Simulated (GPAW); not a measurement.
# Quasiparticle gap of K2Te (Fm-3m) in GPAW

Wanted: ground state, empty states, screening and self-energy for K2Te (Fm-3m).

Main program and level: GPAW 26.7.0; LDA and many-body steps on it, plane waves.

This is a report of a sequence of runs, with most program output left out.

The database entry behind the starting cell differs from later determinations by our own check (0.1 to 0.3 % short, probably kX units), so it need not match the best structure at ambient conditions.

### 1. Starting point

It takes space group Fm-3m (No. 225, cubic). Conventional cell: a = 8.152 Å, b = 8.152 Å, c = 8.152 Å, α = 90.00°, β = 90.00°, γ = 90.00°. K has 4 Te at 3.53 Å nearest. Nearest to Te lie 8 K at 3.53 Å. Farther neighbours and most contacts between anions are not listed.

Structure file:

```cif
data_structure
_symmetry_space_group_name_H-M 'Fm-3m'
_symmetry_Int_Tables_number 225
_cell_length_a 8.1520
_cell_length_b 8.1520
_cell_length_c 8.1520
_cell_angle_alpha 90.000
_cell_angle_beta 90.000
_cell_angle_gamma 90.000
_cell_volume 541.74
loop_
_atom_site_label
_atom_site_type_symbol
_atom_site_symmetry_multiplicity
_atom_site_Wyckoff_symbol
_atom_site_fract_x
_atom_site_fract_y
_atom_site_fract_z
_atom_site_occupancy
K1 K 8 c 0.25000 0.75000 0.75000 1
Te1 Te 4 a 0.00000 0.00000 0.00000 1
```

The cell and positions come from the Crystallography Open Database and are kept as given unless a step says otherwise. Spin-orbit coupling is left out unless a step names it.

### 2. Ground state

This step: GPAW 26.7.0; DFT, LDA, plane waves, PAW.

The ground-state density comes first.

run.py reads:

```python
import json
import numpy as np
from gpaw.mpi import world
from ase import Atoms
from gpaw import GPAW, PW, FermiDirac

atoms = Atoms(['K', 'K', 'Te'],
    cell=[[0.0000000000, 4.0760000000, 4.0760000000],
      [4.0760000000, 0.0000000000, 4.0760000000],
      [4.0760000000, 4.0760000000, 0.0000000000]],
    scaled_positions=[[0.2500000000, 0.2500000000, 0.2500000000],
      [0.7500000000, 0.7500000000, 0.7500000000],
      [0.0000000000, 0.0000000000, 0.0000000000]],
    pbc=(True, True, True))
calc = GPAW(mode=PW(450),
    xc='LDA',
    kpts={'size': (6, 6, 6), 'gamma': True},
    occupations=FermiDirac(0.001),
    nbands=-7,
    convergence={'density': 1e-6, 'bands': -3},
    maxiter=100,
    txt='gs.txt')
atoms.calc = calc
res = {'energy': atoms.get_potential_energy()}
kpts = calc.get_ibz_k_points()
res['kpts'] = kpts
res['eigenvalues'] = [calc.get_eigenvalues(kpt=k) for k in range(len(kpts))]
res['n_electrons'] = calc.get_number_of_electrons()
calc.write('gs.gpw')

if world.rank == 0:
    with open('result.json', 'w') as f:
        json.dump(res, f, default=lambda x: x.tolist())
```

The run is started by

```
mpirun -n 4 gpaw python run.py
```

Elapsed: 9.7 s, on 4 MPI ranks of Arm Neoverse V2, shared host; peak memory 0.71 GiB.

Numbers from this step:

- total energy: -9.654 eV
- gap: 1.971 eV
- k of the valence top: 0.5, 0.5, 0.5
- k of the conduction bottom: 0, 0, 0
- least direct gap: 2.027 eV

The gap is indirect, with the least direct gap 0.06 eV higher.

### 3. Empty states on the mesh, 2×2×2 mesh, 171 bands

The sums over transitions need many empty states on a uniform mesh; this step solves for them.

run.py reads:

```python
import json
import numpy as np
from gpaw.mpi import world
from gpaw import GPAW

calc = GPAW('gs.gpw').fixed_density(kpts={'size': (2, 2, 2), 'gamma': True},
    nbands=199,
    convergence={'bands': 171},
    txt='nscf.txt')
calc.write('full.gpw', mode='all')
res = {}
kpts = calc.get_ibz_k_points()
res['kpts'] = kpts
res['eigenvalues'] = [calc.get_eigenvalues(kpt=k) for k in range(len(kpts))]
res['n_electrons'] = calc.get_number_of_electrons()

if world.rank == 0:
    with open('result.json', 'w') as f:
        json.dump(res, f, default=lambda x: x.tolist())
```

The run is started by

```
mpirun -n 4 gpaw python run.py
```

Wall time 18 s (4 MPI ranks); peak memory 0.7 GiB.

Numbers from this step:

```
gap                                                           : 1.971 eV
k of the valence top                                          : 0.5, 0.5, 0.5
k of the conduction bottom                                    : 0, 0, 0
least direct gap                                              : 2.027 eV
k points computed                                             : 3
lowest point of the top converged band, above the valence top : 58.9267 eV
```

On this mesh the gap is 1.971 eV.

### 4. Screening and self-energy, 2×2×2 mesh, 161 bands, screening to 65 eV

G0W0 replaces the xc potential by the self-energy, built once from these orbitals. Only a window of levels is corrected, while the sums run over the empty bands that the input names.

This step: G0W0 on LDA, plane waves, PAW.

run.py reads:

```python
import json
import numpy as np
from gpaw.mpi import world
from gpaw.response.g0w0 import G0W0

gw = G0W0('full.gpw',
    filename='gw',
    kpts=[0, 2],
    bands=(10, 14),
    ecut=65,
    nbands=161,
    integrate_gamma='WS',
    ppa=True)
gw.calculate()
res = {mode: {k: v for k, v in r.items() if k != 'sigma_eskwn'}
       for mode, r in gw.all_results.items()}

if world.rank == 0:
    with open('result.json', 'w') as f:
        json.dump(res, f, default=lambda x: x.tolist())
```

The run is started by

```
mpirun -n 4 gpaw python run.py
```

Elapsed: 9.9 s, on 4 MPI ranks; peak memory 1.3 GiB; 39 s of CPU time.

Numbers from this step:

* G0W0 gap on the points computed: 3.427 eV
* least direct G0W0 gap on the computed points: 3.484 eV
* Z at the valence top: 0.7969
* Z at the conduction bottom: 0.8313
* starting gap on the mesh: 1.971 eV
* k of the valence top: 0.5, 0.5, 0.5
* k of the conduction bottom: 0, 0, 0

The gap on the mesh goes from 1.97 eV to 3.43 eV, a correction of +1.46 eV.

Limits: finite bands, cutoff and mesh; no spin-orbit coupling; coarse k mesh. v1 is the top filled band, c1 the lowest empty one. The levels before and after the correction (eV, zero at the valence-band top of each column):

```csv
,conduction bottom,valence top
Kohn-Sham,1.97,0.00
G0W0,3.43,0.00
```

```
                         level  energy (eV)
Kohn-Sham              Γ v2-v1       -0.057
Kohn-Sham                 Γ c1        1.971
Kohn-Sham                 Γ c2        4.854
Kohn-Sham  (0.5 0.5 0.5) v2-v1        0.000
Kohn-Sham     (0.5 0.5 0.5) c1        3.790
Kohn-Sham     (0.5 0.5 0.5) c2        4.494
     G0W0              Γ v2-v1       -0.056
     G0W0                 Γ c1        3.427
     G0W0                 Γ c2        6.928
     G0W0  (0.5 0.5 0.5) v2-v1        0.000
     G0W0     (0.5 0.5 0.5) c1        5.387
     G0W0     (0.5 0.5 0.5) c2        6.010
```

### 5. Where the time went

Times are wall times on 4 MPI ranks of Arm Neoverse V2, shared host, good to a factor of about two.

```csv
step,time,share,memory (GiB)
ground state,9.7 s,26 %,0.71
empty states on the mesh,18 s,47 %,0.7
screening and self-energy,9.9 s,27 %,1.3
```

### 6. Summary of results

| Quantity | Value |
| --- | --- |
| LDA gap | 1.97 eV, indirect |
| G0W0 gap on the mesh | 3.43 eV |
| GW settings | 2×2×2 mesh, 161 bands, screening to 65 eV, Godby-Needs plasmon pole |
| known limits | not at the basis limit; no spin-orbit coupling; coarse k mesh |

**Reading.** G0W0 moves the gap on the mesh from 1.97 eV to 3.43 eV (+1.46 eV), with Z of 0.80 and 0.83 at the edges. Only 2 of the mesh's irreducible points were corrected, so a valley elsewhere could overtake. The dearest step here is «empty states on the mesh». Bands and cutoff are finite, so the gap is not at the basis limit. The miss can reach some tenths of an eV and take either sign; the mesh is an error of its own. These stock PAW sets were not made for GW; the filled d or f shell of Te lies in the frozen core, which bears on start and correction. In the G0W0 run levels were corrected at 2 k points alone, so a gap called «on the mesh» is the least over those, and an edge elsewhere would be missed. The 2×2×2 mesh is coarse for this cell, which bears on the long-range parts of exchange and screening. The many-body steps are scalar-relativistic: spin-orbit coupling is not in them.

[Paths, hosts, dates, memory and timing lines, banners, echoed tables and standing remarks are left out of the program output.]

[Logs are printed without paths, hosts, clocks, repeated set-up lines and the standing remarks that a program may print on its own settings, such as how far it seeks lower states.]

[Runs of the session that timed out or met a known fault of the program may be left out.]

[Hosts, paths, dates, database ids (printed as entryN), source tags and the programs' standing remarks are cut or masked in the printed files.]
